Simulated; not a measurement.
# Optical response of a layer of NbVTe2N2 (model structure), part 2 of 2

Wanted: the polarisability per area and the absorbance of a NbVTe2N2 (model structure) sheet. The cell was made here by substitution or stacking, whether or not such a phase is known.

DFT, PBE+U, plane-wave PAW, default files, scalar-relativistic, independent-particle optical response without local fields.

So far: The starting structure; Relaxation.

### Step 3. Ground state and bands

The self-consistent density comes first; it also tells whether there is a gap, which decides the occupations and the need for a Drude term.

This step: DFT, PBE+U, plane-wave PAW, default files, scalar-relativistic, ground state.

File input.yaml:

```yaml
crystal:
  lattice:
    - [3.5260141547, 0.0, 0.0]
    - [0.0, 3.5260141547, 0.0]
    - [0.0, 0.0, 35.155035115]
  atoms:
    - { symbol: Te, position: [0.0, 0.0, 0.223620469] }
    - { symbol: Te, position: [0.5, 0.5, 0.3967386719] }
    - { symbol: Nb, position: [0.5, 0.5, 0.2812456934] }
    - { symbol: V, position: [0.0, 0.0, 0.3376124329], spin: 2.0 }
    - { symbol: "N", position: [0.5, 0.0, 0.3085888179] }
    - { symbol: "N", position: [0.0, 0.5, 0.3085888179] }
  periodic: [true, true, false]
magnetization:
  spin_polarized: true
kpoints:
  mp_grid: { grid: [8, 8, 1] }
  band_path:
    path: [[0.5, 0.5, 0.0], [0.0, 0.0, 0.0], [0.0, 0.5, 0.0], [0.5, 0.5, 0.0]]
    npoints: 20
scf:
  occupations: { method: fermi_dirac, width: 0.05 }
  n_extra_bands: 10
hamiltonian:
  xc: pbe
  pseudopotentials: { kind: paw }
  hubbard: [{ species: V, l: d, u_eff: 3.25 }]
output:
  forces: true
  stress: true
  populations: true
  write_bands: true
  write_density: true
  write_potential: true
  elf: true
  volumetric_format: npy
```

Launch:

```sh
> dft run input.yaml --threads 4 --pin off --max-ram 8192MiB --backend cpu --events-out ev --progress --plain --runs-dir out
```

Numbers of over 12 decimals in the logs are rounded to 6 here.

Log:

```text
[...]
Crystal: 6 atoms, lattice volume = 437.075 Å³
Basis set: ecut = 420 eV, 8529 PW (Γ), exchange–correlation on 48×48×480 points (8 copies of the dense FFT grid, shifted against one another)
Bands: 44, of which v1, the nominal top of the filled ones, is band 34 counted from 1 (33 counted from 0)
Symmetry: 8 space group operations
[...]
k-points: 15 of 64
[...]
Starting moments: Σ|m| = 2 μB on 1 of 6 sites
[...]
SCF iter   1: F=—  HF=-22201.198635 eV  |F-HF|=—  |Δ(HF+E_count)|=         —  Δρ=3.99e-2 (↑3.85e-2 ↓3.99e-2)  dr2=4.88e1  dr2_m=2.00e-1  M=2.284 μB ∫|m|=2.811 μB  β_m=1.00  ethr=3.10e-3  ⟨swp⟩=16.3  Hψ=8955  notcnv=0  defer=3
[...]
SCF iter  29: F=-22192.301603 eV  HF=-22192.301603 eV  |F-HF|=6.11e-9  |Δ(HF+E_count)|=   1.48e-8  Δρ=1.07e-6 (↑1.07e-6 ↓8.49e-7)  dr2=1.12e-8  dr2_m=2.46e-9  M=1.764 μB ∫|m|=2.498 μB  ethr=1.47e-10  ⟨swp⟩=25.6  Hψ=12765  notcnv=0
SCF 1 converged in 29 iterations: F = -22192.301603 eV  dr2 = 1.12e-8
[...]
WARN: The output density's exchange-correlation potential varies sharply where the density is thin. Do not read a vacuum level from v_tot or v_xc, or from such a field of the output density. On a cell that repeats whose density bears no net charge and no dipole along the vacuum's axis use v_es (v_loc + v_h of the components); under efield.dipole_correction with no amplitude use v_es + v_field, which holds any externa [...]
NSCF: frozen V_eff on 61 k-points
SCF converged after 29 iterations
Magnetization: 1.7639 μB (34.8819 up, 33.1181 down)
Absolute magnetization: 2.4989 μB (∫|ρ↑−ρ↓|, with the PAW one-centre terms)
[...]
Per-site moments (μB) at R_I (Å): [(0.015714, 1.325167), (-0.145816, 1.339000), (0.068491, 0.828313), (1.501178, 0.840251), (-0.077762, 0.828313), (-0.077762, 0.828313)]
Free energy (F): -22192.301603 eV
[...]
Internal energy: -22192.273585 eV  (E = F + TS)
E sigma→0 (E₀):  -22192.287594 eV
Entropy (-TS):   -0.028018 eV (-4.670 meV/atom)
Fermi energy:    -5.184766 eV
[...]
--- Forces (eV/Å), atoms counted from 1 ---
  atom   1  Te    -0.00000000    -0.00000000    -0.00211438
  atom   2  Te     0.00000000     0.00000000     0.00484242
  atom   3  Nb     0.00000000    -0.00000000     0.00351854
  atom   4  V     -0.00000000    -0.00000000    -0.00523491
  atom   5  N     -0.00000000     0.00000000    -0.00055760
  atom   6  N      0.00000000     0.00000000    -0.00055760
  max |Σ_I F_I| component: 1.04e-4 eV/Å
--- 2D stress c σ (N/m, compression-positive) ---
        0.000267       0.000000       0.000000
        0.000000       0.000267       0.000000
        0.000000       0.000000       0.000000
  P = ½ c Tr σ = 0.0003 N/m
--- Band table (eV; the first three rows and the last of 30) ---
  k-point 0 ↑: bands = [... 30 lower, -6.8451, -6.2639, -4.7728, -4.7728, -4.3126, -4.3126, -4.1641, -3.0481, ... 6 higher]
  k-point 1 ↑: bands = [... 30 lower, -6.5198, -6.3900, -5.9138, -5.2276, -4.7982, -4.2435, -3.8417, -2.7341, ... 6 higher]
  k-point 2 ↑: bands = [... 30 lower, -6.8917, -6.3860, -6.3211, -5.8654, -4.7033, -3.9892, -3.3314, -3.1345, ... 6 higher]
  k-point 14 ↓: bands = [... 30 lower, -7.1689, -6.2257, -5.9622, -5.7053, -4.7072, -3.4392, -3.4392, -2.9678, ... 6 higher]
  the weakly bound empty levels are not read free of the cell's end (hubbard_term)
Occupation matrices written to <dir>
--- Löwdin populations: 6 sites ---
  site symbol       q [e]    m [muB]
     0     Te     16.1357     0.0176
     1     Te     16.2153    -0.2133
     2     Nb     12.1065     0.1414
     3      V     11.9764     2.0252
     4      N      5.6593    -0.1102
     5      N      5.6593    -0.1102
  spilling = 0.003640 (of n_electrons = 68.000000)
```

Run time: 62 s. Hardware: 4 threads of Arm Neoverse V2, shared host; peak memory 2 GiB; 4.1 min of CPU time.

Reading the cycles: dr2 is the Hartree energy of the density residual (eV), the measure of convergence; HF is the Harris–Foulkes estimate of the energy, which meets the free energy F at convergence.

This step gave:

- free energy: -22192.3016 eV
- Fermi energy: -5.185 eV
- magnetization: 1.764 μB
- absolute magnetization: 2.499 μB
- site moments: 0.01571, -0.1458, 0.06849, 1.501, -0.07776, -0.07776 μB
- electrons: 68
- symmetry operations: 8
- gap on the path: 0 eV

There are states at the Fermi level within the smearing, so the occupations stay smeared and the carriers get a Drude term. The cell is left with forces up to 0.01 eV/Å after its relaxation.

Both spins together. The electronic bands at the labelled points (eV, zero at the Fermi level; # counts the bands kept):

```
  point    #25    #26    #27    #28    #29    #30   #31   #32
      M  -1.04  -1.01  -0.81  -0.78  -0.52   0.25  0.48  0.78
halfway  -1.36  -1.19  -0.87  -0.80  -0.80  -0.37  1.31  1.57
      Γ   0.49   0.49   0.83   0.83   0.84   0.87  0.87  1.02
halfway  -0.97  -0.68   0.48   0.64   1.12   1.20  1.80  1.85
      X  -1.13  -0.86   0.49   0.79   1.45   1.49  1.61  1.95
halfway  -1.27  -1.17  -1.10  -1.07  -0.97   0.02  0.78  0.78
      M  -1.04  -1.01  -0.81  -0.78  -0.52   0.25  0.48  0.78
```

Spin density in the ca plane at fractional y = 0.000, with atoms of Te and V and N within 0.2 Å of it.

Values in e/Å³, 5 rows by 16 columns, each cell a mean:
```
 0.0  0.0  0.0  0.0  0.0  0.0  0.3  0.6  0.1  0.0  0.0  0.0  0.0  0.0  0.0  0.0
 0.0  0.0  0.0  0.0  0.0  0.0  0.0  0.0  0.0  0.0  0.0  0.0  0.0  0.0  0.0  0.0
 0.0  0.0  0.0  0.0  0.0  0.0 -0.1  0.0  0.0  0.0  0.0  0.0  0.0  0.0  0.0  0.0
 0.0  0.0  0.0  0.0  0.0  0.0  0.0  0.1  0.0  0.0  0.0  0.0  0.0  0.0  0.0  0.0
 0.0  0.0  0.0  0.0  0.0  0.0  0.5  1.0  0.1  0.0  0.0  0.0  0.0  0.0  0.0  0.0
```
Atoms in or near the plane, at fractional coordinates: Te at (0.22, 0.00), V at (0.34, 0.00), N at (0.31, 0.50).

Electrostatic potential energy in the ca plane at fractional y = 0.000, with atoms of Te and V and N within 0.2 Å of it. With pseudopotentials it is smooth inside the atoms' cores, unlike the true potential.

Ten even steps from '0' (-37 eV) to '9' (0 eV), each cell a mean:
```
99999999984699837999860010389999999999999999
99999999997355358999874112689999999999999999
99999999998755689998646767899999999999999999
99999999999988899985001789999999999999999999
99999999999999999984000699999999999999999999
99999999999877889997213788899999999999999999
99999999998533478999876445789999999999999999
99999999985489548999871000589999999999999999
99999999984799937999850120379999999999999999
```
Atoms in or near the plane, at fractional coordinates: Te at (0.22, 0.00), V at (0.34, 0.00), N at (0.31, 0.50).

### Step 4. Spectrum

The spectrum is a sum over vertical transitions between filled and empty bands at the fixed density, so many empty bands are needed.

This step: DFT, PBE+U, plane-wave PAW, default files, scalar-relativistic, independent-particle optical response without local fields.

input.yaml, the sections that differ from step 3:

```yaml
kpoints:
  mp_grid: { grid: [10, 10, 1] }
scf:
  occupations: { method: fermi_dirac, width: 0.1 }
output:
  optics:
    e_range: [0, 12]
    de: 0.05
    sigma: 0.1
    drude_damping: 0.05
    nscf_kmesh: { grid: [14, 14, 1] }
    bands: { spectra_wanted_up_to: 12 }
# crystal, magnetization, hamiltonian: as in step 3
```

Log:

```text
[...]
Crystal: 6 atoms, lattice volume = 437.075 Å³
Basis set: ecut = 420 eV, 8529 PW (Γ)
Bands: 42, of which v1, the nominal top of the filled ones, is band 34 counted from 1 (33 counted from 0)
Symmetry: 8 space group operations
[...]
k-points: 21 of 100
[...]
Starting moments: Σ|m| = 2 μB on 1 of 6 sites
[...]
SCF iter   1: F=—  HF=-22201.296313 eV  |F-HF|=—  |Δ(HF+E_count)|=         —  Δρ=3.99e-2 (↑3.85e-2 ↓3.99e-2)  dr2=5.01e1  dr2_m=2.04e-1  M=2.233 μB ∫|m|=2.821 μB  β_m=1.00  ethr=3.10e-3  ⟨swp⟩=13.0  Hψ=10770  notcnv=0
[...]
SCF iter  35: F=-22192.363864 eV  HF=-22192.363864 eV  |F-HF|=1.60e-10  |Δ(HF+E_count)|=  4.98e-10  Δρ=1.71e-8 (↑1.71e-8 ↓6.98e-9)  dr2=5.44e-12  dr2_m=3.29e-13  M=1.774 μB ∫|m|=2.490 μB  ethr=1.00e-12  ⟨swp⟩=9.1  Hψ=6261  notcnv=0
SCF 1 converged in 35 iterations: F = -22192.363864 eV  dr2 = 5.44e-12
[...]
WARN: output.optics: on 2 of the rows wanted, those up to 12.000 eV, the energy-loss function is not bounded in the bands left out, and is left empty along some axis. In full: what the bands over the 116 summed would add to eps1, eps2 and the energy-loss function is held between a lower and an upper bound (8 Lanczos steps). eps1, eps2 and their loss function (loss_summed_bands) are given on every row as the summed ba [...]
SCF converged after 35 iterations
Magnetization: 1.7744 μB (34.8872 up, 33.1128 down)
Absolute magnetization: 2.4915 μB (∫|ρ↑−ρ↓|, with the PAW one-centre terms)
[...]
Per-site moments (μB) at R_I (Å): [(-0.000171511, 1.325167), (-0.135411, 1.339000), (0.072378, 0.828313), (1.506384, 0.840251), (-0.078186, 0.828313), (-0.078186, 0.828313)]
Free energy (F): -22192.363864 eV
[...]
Internal energy: -22192.283468 eV  (E = F + TS)
E sigma→0 (E₀):  -22192.323666 eV
Entropy (-TS):   -0.080396 eV (-13.399 meV/atom)
Fermi energy:    -5.118391 eV
[...]
--- Band table (eV; the first three rows and the last of 42) ---
  k-point 0 ↑: bands = [... 30 lower, -6.8328, -6.2651, -4.7890, -4.7890, -4.3040, -4.3040, -4.1826, -3.0714, ... 4 higher]
  k-point 1 ↑: bands = [... 30 lower, -6.5690, -6.3306, -5.6188, -4.9520, -4.8109, -4.2771, -3.9451, -2.8045, ... 4 higher]
  k-point 2 ↑: bands = [... 30 lower, -6.7484, -6.4138, -6.3997, -5.7396, -4.7600, -4.1113, -3.5410, -2.8714, ... 4 higher]
  k-point 20 ↓: bands = [... 30 lower, -7.1630, -6.2148, -6.0291, -5.6429, -4.7283, -3.4788, -3.4788, -2.9009, ... 4 higher]
  the weakly bound empty levels are not read free of the cell's end (hubbard_term)
Occupation matrices written to <dir>
```

It took 8.8 min on 4 threads; peak memory 4.3 GiB.

Read-outs, printed or worked out from the files:

| Item | Value |
| --- | --- |
| magnetization | 1.774 μB |
| absolute magnetization | 2.491 μB |
| site moments | -1.72e-4, -0.1354, 0.07238, 1.506, -0.07819, -0.07819 μB |
| strongest absorbance peak | 4.124 eV |
| peak absorbance | 19.24 % |
| bands summed | 116 |
| spectra valid up to | 20.60 eV |
| program's estimate of the k-sum error in Im epsilon | 0.1 % |
| electrons in the f-sum | 40.36 |

The absorbance of the free sheet, E ∥ x or y by photon energy; read off at these points:

photon energy (eV), absorbance of the free sheet, E ∥ x or y (%) and a bar from the least value:
```
     0.50        5.5 ###
     1.00        4.1 
     1.50        8.0 ########
     2.00        8.1 ########
     2.50       10.3 ############
     3.00       16.7 #########################
     3.50       15.2 ######################
     4.00       17.8 ###########################
     4.10       19.2 ##############################
     4.50       16.4 #########################
     5.00       12.4 #################
     5.50       12.8 #################
     6.00       13.7 ###################
     6.50       12.6 #################
     7.00       14.5 #####################
     7.35       16.1 ########################
     7.50       15.2 ######################
     8.00       15.6 #######################
     8.15       16.5 #########################
     8.50       14.3 ####################
     9.00       14.7 #####################
     9.10       15.3 ######################
     9.50        9.9 ############
    10.00        9.2 ##########
    10.50        7.4 #######
    11.00        6.6 #####
    11.50        7.0 ######
    12.00        7.3 ######
```

Im polarisability per area, E ∥ x or y against photon energy; read off at these points:

```
photon energy (eV)  Im polarisability per area, E ∥ x or y (Å)
             0.500                                        18.7
             0.750                                        7.32
             1.000                                        6.72
             1.250                                        11.1
             1.300                                        11.4
             1.500                                        9.15
             1.750                                        8.86
             2.000                                        6.89
             2.250                                        7.69
             2.300                                        7.92
             2.500                                        7.25
             2.750                                        10.0
             3.000                                        10.6
             3.250                                        8.32
             3.500                                        8.09
             3.750                                        8.34
             4.000                                        8.57
             4.100                                        9.22
             4.250                                        8.32
             4.500                                        6.95
             4.750                                        5.75
             5.000                                        4.50
             5.250                                        3.87
             5.500                                        4.24
             5.750                                        3.80
             6.000                                        4.20
             6.250                                        4.16
             6.500                                        3.51
             6.750                                        3.89
             7.000                                        3.85
             7.250                                        4.08
             7.500                                        3.80
             7.750                                        3.57
             8.000                                        3.67
             8.250                                        3.65
             8.500                                        3.11
             8.750                                        2.71
             9.000                                        3.04
             9.250                                        2.70
             9.500                                        1.84
             9.750                                        1.69
            10.000                                        1.60
            10.250                                        1.41
            10.500                                        1.20
            10.750                                        1.09
            11.000                                        1.02
            11.250                                        1.02
            11.500                                        1.03
            11.750                                        1.03
            12.000                                        1.04
```

Re polarisability per area, E ∥ x or y against photon energy:

photon energy (eV), Re polarisability per area, E ∥ x or y (Å) and a bar from the least value:
```
      0.5       -109 
      1.0        -17 #########################
      1.5         -5 ############################
      2.0         -2 #############################
      2.5          2 ##############################
      3.0          1 ##############################
      3.5          0 #############################
      4.0          0 #############################
      4.5         -3 #############################
      5.0         -3 #############################
      5.5         -2 #############################
      6.0         -1 #############################
      6.5         -2 #############################
      7.0         -1 #############################
      7.5         -2 #############################
      8.0         -2 #############################
      8.5         -2 #############################
      9.0         -2 #############################
      9.5         -3 #############################
     10.0         -2 #############################
     10.5         -2 #############################
     11.0         -2 #############################
     11.5         -2 #############################
     12.0         -2 #############################
```

The most distinct maxima of the Im polarisability per area, E ∥ x or y lie at 1.30 and 3.00 eV, the highest at 1.3 eV.

### Step 5. What came out

```json
{
  "gap on the path": "0 eV",
  "strongest absorbance peak": "4.12 eV",
  "peak absorbance": "19.2 %"
}
```

At this level (PBE+U, independent particles) the NbVTe2N2 sheet is metallic or nearly so and absorbs 9.9 % of green light at normal incidence. In the base run the highest peak of the absorbance, the carriers’ rise at the lowest energies apart, is 19.2 % of normally incident light, at 4.12 eV (E ∥ x, up to 12 eV). The carriers' damping of 0.05 eV is typed, not computed; it shapes the response at the lowest energies. Spin-orbit coupling is left out although heavy atoms are present. The magnetic state comes from one start and need not be the lowest. In the base run the cell is 35.2 Å high, and the in-plane polarisability is (ε − 1) times that height over 4π; a run in another cell uses its own height. The Fermi-Dirac width of 0.1 eV acts as an electron temperature of 1200 K in the carriers' term. Besides steps told in other documents, this task had 1 step that ran out of time; those not told in a step above aren't shown.

[Logs are printed without paths, hosts, clocks, repeated set-up lines and the standing remarks that a program may print on its own settings, such as how far it seeks lower states.]

[Hosts, paths, dates, database ids (printed as entryN), source tags and the programs' standing remarks are cut or masked in the printed files.]
